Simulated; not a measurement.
## Ca_B in BP (F-43m), charge 0

Aim: the structure, spin and electronic states of Ca_B in BP (F-43m) with charge 0. The model is a cell of 64 host atoms with 1 B taken out and 1 Ca put in.

Calculated with an electronic-structure code; plane-wave PAW DFT, LDA; relaxation and single points of a defect supercell.

### Step 1. The structure

The cell holds 64 atoms: 31 B, 32 P and 1 Ca. Its edges and angles: a = 8.982 Å, b = 8.982 Å, c = 8.982 Å, α = 90.0°, β = 90.0°, γ = 90.0°. It derives from BP (space group F-43m). Nearest the centre at fractional (0.500, 0.500, 0.500): Ca57 at 0.00 Å, P31 at 1.94 Å, P53 at 1.94 Å, P8 at 1.94 Å, P46 at 1.94 Å, B50 at 3.18 Å, B28 at 3.18 Å, B12 at 3.18 Å.

Known beforehand: the electronic dielectric constant, 9.31, and the static one, 9.42, computed on the host (DFPT, PBEsol, on the r2SCAN cell), and a cell off the functional's own equilibrium shifts the ionic part.

The cell's shortest repeat is 9.0 Å.

Spin is on, and the cell's moment is fixed at 1 μB.

### Step 2. Geometry, LDA

Random displacements of about 0.05 Å break the site symmetry at the start, so that the relaxation can reach a distorted minimum if there is one. Forces are taken at the zone centre alone. The electron count is odd, so at least one spin is unpaired; this run locks the moment at 1 μB.

q0_M1.relax_smeared/input.yaml reads:

```yaml
crystal:
  lattice:
    - [8.98158614, 0.0, 0.0]
    - [0.0, 0.0, -8.98158614]
    - [0.0, 8.98158614, 0.0]
  atoms:
    - { symbol: B, position: [0.0, 0.0, 0.0] }
    - { symbol: B, position: [0.0, 0.25, 0.25] }
    - { symbol: B, position: [0.25, 0.0, 0.25] }
    - { symbol: B, position: [0.25, 0.25, 0.0] }
    - { symbol: P, position: [0.125, 0.125, 0.375] }
    - { symbol: P, position: [0.125, 0.375, 0.125] }
    - { symbol: P, position: [0.375, 0.125, 0.125] }
    - { symbol: P, position: [0.375, 0.375, 0.375] }
    - { symbol: B, position: [0.0, 0.0, 0.5] }
    - { symbol: B, position: [0.0, 0.25, 0.75] }
    - { symbol: B, position: [0.25, 0.0, 0.75] }
    - { symbol: B, position: [0.25, 0.25, 0.5] }
    - { symbol: P, position: [0.125, 0.125, 0.875] }
    - { symbol: P, position: [0.125, 0.375, 0.625] }
    - { symbol: P, position: [0.375, 0.125, 0.625] }
    - { symbol: P, position: [0.375, 0.375, 0.875] }
    - { symbol: B, position: [0.0, 0.5, 0.0] }
    - { symbol: B, position: [0.0, 0.75, 0.25] }
    - { symbol: B, position: [0.25, 0.5, 0.25] }
    - { symbol: B, position: [0.25, 0.75, 0.0] }
    - { symbol: P, position: [0.125, 0.625, 0.375] }
    - { symbol: P, position: [0.125, 0.875, 0.125] }
    - { symbol: P, position: [0.375, 0.625, 0.125] }
    - { symbol: P, position: [0.375, 0.875, 0.375] }
    - { symbol: B, position: [0.0, 0.5, 0.5] }
    - { symbol: B, position: [0.0, 0.75, 0.75] }
    - { symbol: B, position: [0.25, 0.5, 0.75] }
    - { symbol: B, position: [0.25, 0.75, 0.5] }
    - { symbol: P, position: [0.125, 0.625, 0.875] }
    - { symbol: P, position: [0.125, 0.875, 0.625] }
    - { symbol: P, position: [0.375, 0.625, 0.625] }
    - { symbol: P, position: [0.375, 0.875, 0.875] }
    - { symbol: B, position: [0.5, 0.0, 0.0] }
    - { symbol: B, position: [0.5, 0.25, 0.25] }
    - { symbol: B, position: [0.75, 0.0, 0.25] }
    - { symbol: B, position: [0.75, 0.25, 0.0] }
    - { symbol: P, position: [0.625, 0.125, 0.375] }
    - { symbol: P, position: [0.625, 0.375, 0.125] }
    - { symbol: P, position: [0.875, 0.125, 0.125] }
    - { symbol: P, position: [0.875, 0.375, 0.375] }
    - { symbol: B, position: [0.5, 0.0, 0.5] }
    - { symbol: B, position: [0.5, 0.25, 0.75] }
    - { symbol: B, position: [0.75, 0.0, 0.75] }
    - { symbol: B, position: [0.75, 0.25, 0.5] }
    - { symbol: P, position: [0.625, 0.125, 0.875] }
    - { symbol: P, position: [0.625, 0.375, 0.625] }
    - { symbol: P, position: [0.875, 0.125, 0.625] }
    - { symbol: P, position: [0.875, 0.375, 0.875] }
    - { symbol: B, position: [0.5, 0.5, 0.0] }
    - { symbol: B, position: [0.5, 0.75, 0.25] }
    - { symbol: B, position: [0.75, 0.5, 0.25] }
    - { symbol: B, position: [0.75, 0.75, 0.0] }
    - { symbol: P, position: [0.625, 0.625, 0.375] }
    - { symbol: P, position: [0.625, 0.875, 0.125] }
    - { symbol: P, position: [0.875, 0.625, 0.125] }
    - { symbol: P, position: [0.875, 0.875, 0.375] }
    - { symbol: Ca, position: [0.5, 0.5, 0.5] }
    - { symbol: B, position: [0.5, 0.75, 0.75] }
    - { symbol: B, position: [0.75, 0.5, 0.75] }
    - { symbol: B, position: [0.75, 0.75, 0.5] }
    - { symbol: P, position: [0.625, 0.625, 0.875] }
    - { symbol: P, position: [0.625, 0.875, 0.625] }
    - { symbol: P, position: [0.875, 0.625, 0.625] }
    - { symbol: P, position: [0.875, 0.875, 0.875] }
  host:
    repeats: [2, 2, 2]
    atoms:
      - { symbol: B, position: [0.0, 0.0, 0.0] }
      - { symbol: B, position: [0.0, 0.5, 0.5] }
      # ... 6 more atoms of the perfect host
basis:
  ecutwfc: 420
  xc_grid: 2
hamiltonian:
  xc: lda
kpoints:
  mp_grid: { grid: [1, 1, 1] }
magnetization:
  spin_polarized: true
  initial_magnetization: 1
  spin_locking: { lock_magnetization: hard }
scf:
  occupations: { method: fermi_dirac, width: 0.01 }
  max_iter: 100
output:
  forces: true
  charged_corrections:
    epsilon: 9.31
    static_epsilon: 9.42
    defect_position: [0.5, 0.5, 0.5]
relax:
  f_tol: 0.01
  max_steps: 80
  random_displacement: { amplitude: 0.05, seed: 18 }
checkpoint:
  write: "../q0_M1.relax_smeared.run"
  compress: false
  write_wavefunctions: true
  write_every: 100000
```

Run with:

```bash
> dft run input.yaml --threads 4 --pin off --max-ram 9420MiB --backend cpu --events-out ev --progress --plain --runs-dir out
```

Numbers of over 12 decimals in the logs are rounded to 6 here.

Log:

```text
[... repeated set-up lines and file paths are left out, and long positions are rounded to six places ...]
Engine: dft, aarch64-unknown-linux-gnu
Pseudopotentials: kind: paw
Pseudopotential: B, paw, valence charge 3, recommended cutoff 420 eV (normal), B.paw
Pseudopotential: P, paw, valence charge 5, recommended cutoff 420 eV (normal), P.paw
Pseudopotential: Ca, paw, valence charge 10, recommended cutoff 420 eV (normal), Ca.paw
Functional definition: SPW92
  exchange = slater_x
  correlation = pw_c
Crystal: 64 atoms, lattice volume = 724.535 Å³
Basis set: ecut = 420 eV, 14147 PW (Γ), exchange–correlation on 128×128×128 points (8 copies of the dense FFT grid, shifted against one another)
Bands: 196, of which v1, the nominal top of the filled ones, is band 132 counted from 1 (131 counted from 0)
Symmetry: 1 space group operations
k-points: 1
Non-local potential: B, projectors of the file, l = 0: 2, l = 1: 2, l = 2: 1
Non-local potential: P, projectors of the file, l = 0: 2, l = 1: 2, l = 2: 2
Non-local potential: Ca, projectors of the file, l = 0: 3, l = 1: 2, l = 2: 2
PAW form: soft (Blöchl's): semilocal exchange-correlation on the pseudo side does not see the compensation charge
PAW frozen core: B, regenerated for the run's functional, and the local potential with it (the file was generated under x = pbe(κ = 0.804, μ = 0.219515), c = pbe(β = 0.066725))
PAW frozen core: P, regenerated for the run's functional, and the local potential with it (the file was generated under x = pbe(κ = 0.804, μ = 0.219515), c = pbe(β = 0.066725))
PAW frozen core: Ca, regenerated for the run's functional, and the local potential with it (the file was generated under x = pbe(κ = 0.804, μ = 0.219515), c = pbe(β = 0.066725))
PAW one-centre angular grid: B, 110 points (default); XC on 64 Gauss nodes
PAW one-centre angular grid: P, 110 points (default); XC on 64 Gauss nodes
PAW one-centre angular grid: Ca, 110 points (default); XC on 64 Gauss nodes
Initial density: superposition of atomic densities (chi_scale 0.1, normalization cell, long waves kept (reshape's long-wave potential 0.20 eV rms))
Starting moments: Σ|m| = 1 μB on 64 of 64 sites
Initial wavefunctions: pseudopotential atomic-orbital guess
Functional: x = slater, c = lda
SCF iter   1: F=—  HF=-29700.230171 eV  |F-HF|=—  |Δ(HF+E_count)|=         —  Δρ=6.00e-2 (↑6.00e-2 ↓5.93e-2)  dr2=2.86e2  dr2_m=3.83e-3  M=1.000 μB ∫|m|=1.001 μB  β_m=0.30  ethr=3.10e-3  ⟨swp⟩=9.0  Hψ=2412  notcnv=0  defer=42
preconditioner: auto → Kerker (q_TF=auto, 2.304 Å⁻¹)  [metal: Δε(μ)=0.000 eV  Ē_g=10.808 eV  σ=0.010 eV  W_gap=0.01  n_scr=146 (ndim 8)  ℏωp=22.0 eV  f_vac=0.000  D(μ)=50.13/eV (n_scr^D=514)]
spin=Collinear: Kerker preconditioning applied to the charge; magnetization (m = ρ↑ − ρ↓) channel mixes plain (no charge-response kernel on spin).
SCF iter   2: F=—  HF=-29669.509312 eV  |F-HF|=—  |Δ(HF+E_count)|=    3.07e1  Δρ=3.58e-2 (↑3.58e-2 ↓3.52e-2)  dr2=6.02e1  dr2_m=6.27e-3  M=1.000 μB ∫|m|=1.004 μB  β_m=0.41  ethr=3.10e-3  ⟨swp⟩=4.0  Hψ=775  notcnv=0  defer=110
SCF iter   3: F=—  HF=-29656.427464 eV  |F-HF|=—  |Δ(HF+E_count)|=    1.31e1  Δρ=1.69e-2 (↑1.69e-2 ↓1.66e-2)  dr2=2.04e1  dr2_m=9.82e-4  M=1.000 μB ∫|m|=1.012 μB  β_m=0.48  ethr=3.10e-3  ⟨swp⟩=3.0  Hψ=754  notcnv=0  defer=108
SCF iter   4: F=—  HF=-29652.080411 eV  |F-HF|=—  |Δ(HF+E_count)|=    4.35e0  Δρ=5.33e-3 (↑5.33e-3 ↓5.31e-3)  dr2=2.04e0  dr2_m=5.75e-3  M=1.000 μB ∫|m|=1.027 μB  β_m=0.63  ethr=3.10e-3  ⟨swp⟩=4.0  Hψ=533  notcnv=0  defer=108
SCF iter   5: F=—  HF=-29651.735081 eV  |F-HF|=—  |Δ(HF+E_count)|=   3.45e-1  Δρ=3.05e-3 (↑1.63e-3 ↓3.05e-3)  dr2=1.17e-1  dr2_m=9.98e-3  M=1.000 μB ∫|m|=1.049 μB  β_m=0.82  ethr=7.74e-4  ⟨swp⟩=2.0  Hψ=482  notcnv=0  defer=112
SCF iter   6: F=—  HF=-29651.737069 eV  |F-HF|=—  |Δ(HF+E_count)|=   1.99e-3  Δρ=1.70e-3 (↑6.30e-4 ↓1.70e-3)  dr2=7.10e-2  dr2_m=3.01e-3  M=1.000 μB ∫|m|=1.047 μB  β_m=0.67  ethr=4.44e-5  ⟨swp⟩=3.0  Hψ=576  notcnv=0  defer=112
SCF iter   7: F=—  HF=-29651.726444 eV  |F-HF|=—  |Δ(HF+E_count)|=   1.06e-2  Δρ=3.13e-4 (↑2.51e-4 ↓3.13e-4)  dr2=1.56e-3  dr2_m=5.02e-5  M=1.000 μB ∫|m|=1.055 μB  β_m=0.79  ethr=2.70e-5  ⟨swp⟩=2.5  Hψ=560  notcnv=0  defer=112
SCF iter   8: F=—  HF=-29651.726870 eV  |F-HF|=—  |Δ(HF+E_count)|=   4.26e-4  Δρ=8.22e-5 (↑6.97e-5 ↓8.22e-5)  dr2=3.50e-4  dr2_m=2.67e-6  M=1.000 μB ∫|m|=1.058 μB  β_m=0.82  ethr=5.95e-7  ⟨swp⟩=2.0  Hψ=690  notcnv=0  defer=112
SCF iter   9: F=—  HF=-29651.726840 eV  |F-HF|=—  |Δ(HF+E_count)|=   2.96e-5  Δρ=2.65e-5 (↑2.49e-5 ↓2.65e-5)  dr2=3.48e-5  dr2_m=1.57e-7  M=1.000 μB ∫|m|=1.058 μB  β_m=0.80  ethr=1.33e-7  ⟨swp⟩=2.0  Hψ=539  notcnv=0  defer=112
SCF iter  10: F=—  HF=-29651.726835 eV  |F-HF|=—  |Δ(HF+E_count)|=   5.05e-6  Δρ=1.14e-5 (↑5.65e-6 ↓1.14e-5)  dr2=2.69e-6  dr2_m=2.03e-7  M=1.000 μB ∫|m|=1.058 μB  β_m=0.78  ethr=1.32e-8  ⟨swp⟩=3.0  Hψ=552  notcnv=0  defer=112
SCF iter  11: F=—  HF=-29651.726835 eV  |F-HF|=—  |Δ(HF+E_count)|=   2.55e-7  Δρ=2.79e-6 (↑1.46e-6 ↓2.79e-6)  dr2=1.41e-7  dr2_m=1.76e-8  M=1.000 μB ∫|m|=1.058 μB  β_m=0.83  ethr=9.51e-10  ⟨swp⟩=4.0  Hψ=933  notcnv=0
SCF iter  12: F=-29651.726835 eV  HF=-29651.726835 eV  |F-HF|=4.18e-9  |Δ(HF+E_count)|=  4.80e-10  Δρ=7.33e-7 (↑4.18e-7 ↓7.33e-7)  dr2=8.44e-9  dr2_m=1.12e-9  M=1.000 μB ∫|m|=1.058 μB  ethr=5.37e-11  ⟨swp⟩=2.5  Hψ=664  notcnv=0
SCF 1 converged in 12 iterations: F = -29651.726835 eV  dr2 = 8.44e-9
  greatest PAW one-centre occupation: 0.997 electrons in one spin orbital (limit 2), on the Ca atom at site 56 (counted from 0), in its partial waves of l = 0
relax step   1: F+E_penalty+E_count = -29651.72683504 eV  Δ(F+E_penalty+E_count) = +0.000e0 eV  max|allowed force component| = 9.331e0 eV/Å  Δτ_max = 0.0000 Å  (12 SCF iters, dr2 threshold 2.50e-6 eV, accepted)
[... the SCF cycles and remarks between the steps are left out from here to the last step ...]
relax step   2: F+E_penalty+E_count = -29658.85971224 eV  Δ(F+E_penalty+E_count) = -7.133e0 eV  max|allowed force component| = 5.269e0 eV/Å  Δτ_max = 0.1948 Å  (6 SCF iters, dr2 threshold 1.00e-4 eV, accepted)
relax step   3: F+E_penalty+E_count = -29662.46470683 eV  Δ(F+E_penalty+E_count) = -3.605e0 eV  max|allowed force component| = 1.774e0 eV/Å  Δτ_max = 0.1985 Å  (6 SCF iters, dr2 threshold 1.00e-4 eV, accepted)
relax step   4: F+E_penalty+E_count = -29663.48752190 eV  Δ(F+E_penalty+E_count) = -1.023e0 eV  max|allowed force component| = 8.119e-1 eV/Å  Δτ_max = 0.2000 Å  (6 SCF iters, dr2 threshold 1.00e-4 eV, accepted)
relax step   5: F+E_penalty+E_count = -29663.85141893 eV  Δ(F+E_penalty+E_count) = -3.639e-1 eV  max|allowed force component| = 2.784e-1 eV/Å  Δτ_max = 0.1979 Å  (6 SCF iters, dr2 threshold 7.47e-5 eV, accepted)
relax step   6: F+E_penalty+E_count = -29663.99376329 eV  Δ(F+E_penalty+E_count) = -1.423e-1 eV  max|allowed force component| = 2.027e-1 eV/Å  Δτ_max = 0.2000 Å  (6 SCF iters, dr2 threshold 9.11e-6 eV, accepted)
relax step   7: F+E_penalty+E_count = -29664.01863671 eV  Δ(F+E_penalty+E_count) = -2.487e-2 eV  max|allowed force component| = 1.496e-1 eV/Å  Δτ_max = 0.0641 Å  (6 SCF iters, dr2 threshold 4.83e-6 eV, accepted)
relax step   8: F+E_penalty+E_count = -29664.02570018 eV  Δ(F+E_penalty+E_count) = -7.063e-3 eV  max|allowed force component| = 8.239e-2 eV/Å  Δτ_max = 0.0622 Å  (5 SCF iters, dr2 threshold 1.19e-5 eV, accepted)
relax step   9: F+E_penalty+E_count = -29664.03095305 eV  Δ(F+E_penalty+E_count) = -5.253e-3 eV  max|allowed force component| = 6.924e-2 eV/Å  Δτ_max = 0.0658 Å  (6 SCF iters, dr2 threshold 2.06e-6 eV, accepted)
relax step  10: F+E_penalty+E_count = -29664.03428096 eV  Δ(F+E_penalty+E_count) = -3.328e-3 eV  max|allowed force component| = 9.112e-2 eV/Å  Δτ_max = 0.0825 Å  (6 SCF iters, dr2 threshold 1.45e-6 eV, accepted)
relax step  11: F+E_penalty+E_count = -29664.03540803 eV  Δ(F+E_penalty+E_count) = -1.127e-3 eV  max|allowed force component| = 5.445e-2 eV/Å  Δτ_max = 0.1134 Å  (6 SCF iters, dr2 threshold 5.87e-6 eV, accepted)
relax step  12: F+E_penalty+E_count = -29664.03617189 eV  Δ(F+E_penalty+E_count) = -7.639e-4 eV  max|allowed force component| = 7.672e-2 eV/Å  Δτ_max = 0.0516 Å  (6 SCF iters, dr2 threshold 1.06e-6 eV, accepted)
relax step  13: F+E_penalty+E_count = -29664.03805262 eV  Δ(F+E_penalty+E_count) = -1.881e-3 eV  max|allowed force component| = 2.176e-2 eV/Å  Δτ_max = 0.0083 Å  (5 SCF iters, dr2 threshold 2.10e-6 eV, accepted)
relax step  14: F+E_penalty+E_count = -29664.03819185 eV  Δ(F+E_penalty+E_count) = -1.392e-4 eV  max|allowed force component| = 1.170e-2 eV/Å  Δτ_max = 0.0059 Å  (6 SCF iters, accepted)
SCF iter   1: F=—  HF=-29664.037558 eV  |F-HF|=—  |Δ(HF+E_count)|=         —  Δρ=7.12e-5 (↑7.10e-5 ↓7.12e-5)  dr2=1.79e-4  dr2_m=5.86e-7  M=1.000 μB ∫|m|=1.084 μB  β_m=0.30  ethr=7.80e-7  ⟨swp⟩=5.0  Hψ=929  notcnv=0  defer=112
SCF iter   2: F=—  HF=-29664.037505 eV  |F-HF|=—  |Δ(HF+E_count)|=   5.30e-5  Δρ=4.90e-5 (↑4.90e-5 ↓4.88e-5)  dr2=6.95e-5  dr2_m=3.17e-7  M=1.000 μB ∫|m|=1.084 μB  β_m=0.56  ethr=6.82e-8  ⟨swp⟩=1.0  Hψ=452  notcnv=0  defer=112
SCF iter   3: F=—  HF=-29664.038239 eV  |F-HF|=—  |Δ(HF+E_count)|=   7.35e-4  Δρ=9.65e-6 (↑9.65e-6 ↓9.37e-6)  dr2=1.96e-6  dr2_m=1.95e-8  M=1.000 μB ∫|m|=1.084 μB  β_m=0.67  ethr=2.64e-8  ⟨swp⟩=2.0  Hψ=541  notcnv=0  defer=112
SCF iter   4: F=—  HF=-29664.038239 eV  |F-HF|=—  |Δ(HF+E_count)|=   4.65e-7  Δρ=2.13e-6 (↑1.71e-6 ↓2.13e-6)  dr2=1.34e-7  dr2_m=2.82e-9  M=1.000 μB ∫|m|=1.084 μB  β_m=0.71  ethr=7.44e-10  ⟨swp⟩=2.0  Hψ=544  notcnv=0  defer=112
SCF iter   5: F=-29664.038239 eV  HF=-29664.038239 eV  |F-HF|=6.17e-9  |Δ(HF+E_count)|=   1.37e-8  Δρ=6.50e-7 (↑6.50e-7 ↓6.41e-7)  dr2=1.41e-8  dr2_m=9.08e-11  M=1.000 μB ∫|m|=1.084 μB  ethr=3.80e-11  ⟨swp⟩=4.0  Hψ=939  notcnv=0
SCF 15 converged in 5 iterations: F = -29664.038239 eV  dr2 = 1.41e-8
relax step  15: F+E_penalty+E_count = -29664.03823897 eV  Δ(F+E_penalty+E_count) = -4.712e-5 eV  max|allowed force component| = 7.926e-3 eV/Å  Δτ_max = 0.0032 Å  (5 SCF iters, accepted)
NSCF: frozen V_eff on 1 k-points
the band table was solved once a step of the walk had ended and its energy, with any forces and stress, was formed, with the checks that follow a solve (2064 applications of the Hamiltonian). They found nothing against the state; [...]
SCF converged after 5 iterations
Magnetization: 1.0000 μB (132.0000 up, 131.0000 down)
Absolute magnetization: 1.0897 μB (∫|ρ↑−ρ↓|, with the PAW one-centre terms)
Spin contamination: 0.0010 ħ² per cell (⟨S²⟩ above its minimum at these occupations)
Per-site moments (μB) at R_I (Å): [(0.00617826, 0.803224), (0.00257569, 0.796753), (0.00705193, 0.800144), [... 61 left out ...]
Free energy (F): -29664.038239 eV
Harris-Foulkes:  -29664.038239 eV  (|F-HF|=6.17e-9)
Internal energy: -29664.038219 eV  (E = F + TS)
E sigma→0 (E₀):  -29664.038229 eV
Entropy (-TS):   -0.000020 eV (-0.000 meV/atom)
Fermi energy:    10.228475 (↑ 10.573673, ↓ 10.200487) eV
--- Per-component energies (eV) ---
  E_band       = 699.576202
  E_kinetic    = 4240.612884
  E_local      = -2882.623821  (includes V_loc(G=0)·N_el)
  E_nonlocal   = 1565.653450
  E_hartree    = 799.864093
  E_xc         = -3155.747213
  E_vxc        = -3389.946916  (∫ρ·V_xc dr)
  E_paw        = -20354.755874  (= ΣΔE_a)
  E_vpaw       = -433.847663  (= ΣTr[D̂ρ^β])
  E_aug_tail   = -0.000019  (compensation charges beyond the density's cutoff)
  E_ewald      = -9882.500995
  E_core_change = 5.459276  (= ΣΔE_core)
  E_smearing   = -0.000020  (= −TS)
  E_closure    = -0.000000  (closes the sum)
  Σ components = -29664.038239   (vs F -29664.038239, Δ=0.00e0)
--- Forces (eV/Å), atoms counted from 1 ---
  atom   1  B      0.00211776     0.00059024    -0.00141432
  atom   2  B      0.00371199     0.00047127    -0.00148070
  [... 5 atoms left out ...]
  atom   8  P     -0.00308214     0.00223952     0.00128398
  [... 3 atoms left out ...]
  atom  12  B      0.00190450     0.00174775    -0.00100125
  [... 6 atoms left out ...]
  atom  19  B      0.00135102     0.00093916    -0.00178819
  [... 7 atoms left out ...]
  atom  27  B      0.00282390     0.00112143    -0.00170700
  [... 3 atoms left out ...]
  atom  31  P     -0.00300128    -0.00066529     0.00183058
  [... 10 atoms left out ...]
  atom  42  B      0.00265891     0.00213749     0.00062460
  [... 1 atom left out ...]
  atom  44  B      0.00286202     0.00081922    -0.00250731
  [... 1 atom left out ...]
  atom  46  P      0.00032493    -0.00185537    -0.00294193
  [... 6 atoms left out ...]
  atom  53  P     -0.00185932     0.00329224    -0.00079930
  [... 3 atoms left out ...]
  atom  57  Ca    -0.00344570     0.00273219     0.00097712
  [... 7 atoms left out ...]
  max |Σ_I F_I| component: 1.13e-4 eV/Å
--- Band table (eV) ---
  k-point 0 ↑: bands = ["-29.1539", "-10.9194", "-10.7112", "-10.6058", [... 188 left out ...] "16.1605", "16.1805", "16.2307", "16.4040"]
  k-point 0 ↓: bands = ["-29.1278", "-10.8760", "-10.6787", "-10.5939", [... 188 left out ...] "16.1760", "16.1925", "16.2462", "16.4213"]
--- Relaxed structure (15 steps of the walk, 15 accepted, 0 SCFs on fresh bases) ---
  F+E_penalty+E_count = -29664.03823897 eV   max|allowed force component| = 7.926e-3 eV/Å
  atoms:
    - { symbol: B, position: [-0.002912, 0.001026, 0.000793] }
    - { symbol: B, position: [-0.005118, 0.250960, 0.250763] }
    [... 5 atoms left out ...]
    - { symbol: P, position: [0.346077, 0.359810, 0.359554] }
    [... 3 atoms left out ...]
    - { symbol: B, position: [0.239782, 0.245200, 0.501077] }
    [... 6 atoms left out ...]
    - { symbol: B, position: [0.239762, 0.501304, 0.244951] }
    [... 7 atoms left out ...]
    - { symbol: B, position: [0.247812, 0.502283, 0.749109] }
    [... 3 atoms left out ...]
    - { symbol: P, position: [0.374222, 0.628010, 0.627768] }
    [... 10 atoms left out ...]
    - { symbol: B, position: [0.489534, 0.244597, 0.756290] }
    [... 1 atom left out ...]
    - { symbol: B, position: [0.752513, 0.243527, 0.501923] }
    [... 1 atom left out ...]
    - { symbol: P, position: [0.665736, 0.325181, 0.678692] }
    [... 6 atoms left out ...]
    - { symbol: P, position: [0.665927, 0.679034, 0.324816] }
    [... 3 atoms left out ...]
    - { symbol: Ca, position: [0.570142, 0.471954, 0.471524] }
    [... 7 atoms left out ...]
```

Run time: 2.5 min. Hardware: 4 threads of Arm Neoverse N1, shared host; peak memory 1.1 GiB.

Relaxation path:

| step | energy less that of the first step (eV) | largest force component (eV/Å) |
| --- | --- | --- |
| 1 | 0.0000 | 9.3314 |
| 2 | -7.1329 | 5.2687 |
| 3 | -10.7379 | 1.7738 |
| 4 | -11.7607 | 0.8119 |
| 5 | -12.1246 | 0.2783 |
| 6 | -12.2669 | 0.2027 |
| 7 | -12.2918 | 0.1496 |
| 8 | -12.2989 | 0.0824 |
| 9 | -12.3041 | 0.0692 |
| 10 | -12.3074 | 0.0911 |
| 11 | -12.3086 | 0.0545 |
| 12 | -12.3093 | 0.0767 |
| 13 | -12.3112 | 0.0218 |
| 14 | -12.3114 | 0.0117 |
| 15 | -12.3114 | 0.0079 |

The atoms that moved most (Å, from the sites as typed, ahead of the random displacement, the mean shift of all atoms taken out):

| atom | dx | dy | dz | length |
| --- | --- | --- | --- | --- |
| P53 | 0.375 | -0.449 | -0.485 | 0.760 |
| P46 | 0.373 | 0.484 | 0.448 | 0.758 |
| Ca57 | 0.637 | -0.254 | 0.252 | 0.731 |
| P8 | -0.252 | -0.137 | 0.137 | 0.318 |
| B42 | -0.087 | 0.058 | 0.049 | 0.115 |
| B50 | -0.087 | -0.049 | -0.058 | 0.115 |
| B19 | -0.084 | -0.044 | -0.011 | 0.096 |
| B12 | -0.084 | 0.011 | 0.044 | 0.096 |

The largest force component ends at 0.0079 eV/Å, within the tolerance of 0.01 eV/Å. The energy fell by 12.31 eV, counted from the randomly displaced start.

Neighbours of Ca57 at the end:

| atom | distance (Å) |
| --- | --- |
| P53 | 2.436 |
| P46 | 2.437 |
| P8 | 2.465 |
| B51 | 2.638 |
| B44 | 2.639 |
| P31 | 2.651 |
| B34 | 2.906 |
| P40 | 2.969 |
| B60 | 3.024 |
| B59 | 3.025 |

(Part 1 of 2 ends here.)

[Logs are printed without paths, hosts, clocks, repeated set-up lines and the standing remarks that a program may print on its own settings, such as how far it seeks lower states.]

[Hosts, paths, dates, database ids (printed as entryN), source tags and the programs' standing remarks are cut or masked in the printed files.]

[A defect's name tells the site on which it was built; relaxed atoms can leave that site.]

[For some hosts the program warned that the k-mesh of the response run may be too coarse for force constants and the static dielectric constant; such warnings are not shown here.]
